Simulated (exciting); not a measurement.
HfS2, space group P-3m1, S K edge of atom 2, with nearest neighbours 3 Hf at 2.54 Å (site symmetry 3m); the tensor is averaged over the atoms equivalent by symmetry. Method: exciting, all-electron LAPW+lo, LDA, exchange and screened direct term (singlet BSE), 5×5×2 shifted k points, 30 conduction bands, |G+q| up to 3 bohr⁻¹, full RPA screening with nempty = 56, Lorentzian half width 0.45 eV.

```
Hf S
1.0
     3.63966    0.00000    0.00000
    -1.81983    3.15204    0.00000
     0.00000    0.00000    6.05556
Hf S
1 2
Cartesian
  0.0000 0.0000 0.0000
  0.0000 2.1014 1.4294
  1.8198 1.0507 4.6262
```

Energy from the Kohn–Sham onset, core level to the lowest empty state found on the meshes used; scaled to the maximum of the polarisation mean:

| E (eV) | curve 1 | curve 2 |
| --- | --- | --- |
| -5.0 | 0.02 | 0.02 |
| -4.5 | 0.03 | 0.02 |
| -4.0 | 0.03 | 0.03 |
| -3.5 | 0.04 | 0.03 |
| -3.0 | 0.05 | 0.04 |
| -2.5 | 0.07 | 0.05 |
| -2.0 | 0.10 | 0.06 |
| -1.5 | 0.18 | 0.09 |
| -1.0 | 0.40 | 0.16 |
| -0.5 | 0.90 | 0.33 |
| 0.0 | 0.75 | 0.60 |
| 0.5 | 0.64 | 0.74 |
| 1.0 | 0.63 | 0.78 |
| 1.5 | 0.71 | 0.73 |
| 2.0 | 0.66 | 0.59 |
| 2.5 | 0.53 | 0.61 |
| 3.0 | 0.58 | 1.06 |
| 3.5 | 0.59 | 1.03 |
| 4.0 | 0.66 | 0.75 |
| 4.5 | 0.72 | 0.62 |
| 5.0 | 0.71 | 0.65 |
| 5.5 | 0.69 | 0.77 |
| 6.0 | 0.65 | 0.76 |
| 6.5 | 0.55 | 0.62 |
| 7.0 | 0.59 | 0.60 |
| 7.5 | 0.76 | 0.68 |
| 8.0 | 0.80 | 0.74 |
| 8.5 | 0.67 | 0.73 |
| 9.0 | 0.50 | 0.69 |
| 9.5 | 0.52 | 0.65 |
| 10.0 | 0.54 | 0.56 |
| 10.5 | 0.43 | 0.44 |
| 11.0 | 0.35 | 0.33 |
| 11.5 | 0.32 | 0.28 |
| 12.0 | 0.29 | 0.28 |
| 12.5 | 0.26 | 0.30 |
| 13.0 | 0.29 | 0.33 |
| 13.5 | 0.38 | 0.36 |
| 14.0 | 0.35 | 0.37 |
| 14.5 | 0.32 | 0.36 |
| 15.0 | 0.37 | 0.35 |
| 15.5 | 0.42 | 0.35 |
| 16.0 | 0.45 | 0.33 |
| 16.5 | 0.44 | 0.31 |
| 17.0 | 0.35 | 0.29 |
| 17.5 | 0.33 | 0.29 |
| 18.0 | 0.32 | 0.31 |
| 18.5 | 0.31 | 0.33 |
| 19.0 | 0.29 | 0.31 |
| 19.5 | 0.30 | 0.31 |
| 20.0 | 0.28 | 0.31 |
| 20.5 | 0.26 | 0.31 |
| 21.0 | 0.24 | 0.26 |

Question: The curves are the diagonal elements of Im ε for ε ∥ c and ⊥ c. Which is which?

Curve 1: ε ∥ c, maxima -0.4 eV (0.93), 4.6 eV (0.72) and 7.9 eV (0.80); 6 lower ones aren't listed. Curve 2: ε ⊥ c, maxima 1.0 eV (0.78), 3.2 eV (1.20) and 5.7 eV (0.81); 3 lower ones aren't listed. A K edge probes the empty p states along ε, which follow the bonds' lengths and directions.

Measured cost of this study's runs, whether or not they are used above (exciting, LDA, LAPW, HfS2, 3 atoms, k-mesh 5×5×2), all on 2 MPI ranks of Intel Xeon at 2.50GHz (Skylake/Cascade Lake), shared host:

| run | empty bands | runs | wall time |
| --- | --- | --- | --- |
| SCF | – | 2 | 87 to 92 s each |
| core-level BSE | 30 | 1 | 45 min |

Each time is that of one step. Some steps read the files of earlier runs, which need not all be listed here.

[Banner, clock and machine lines of the logs are left out without a mark of their own.]

[Logs are printed without paths, hosts, clocks, repeated set-up lines and the standing remarks that a program may print on its own settings, such as how far it seeks lower states.]

[Hosts, paths, dates, database ids (printed as entryN), source tags and the programs' standing remarks are cut or masked in the printed files.]
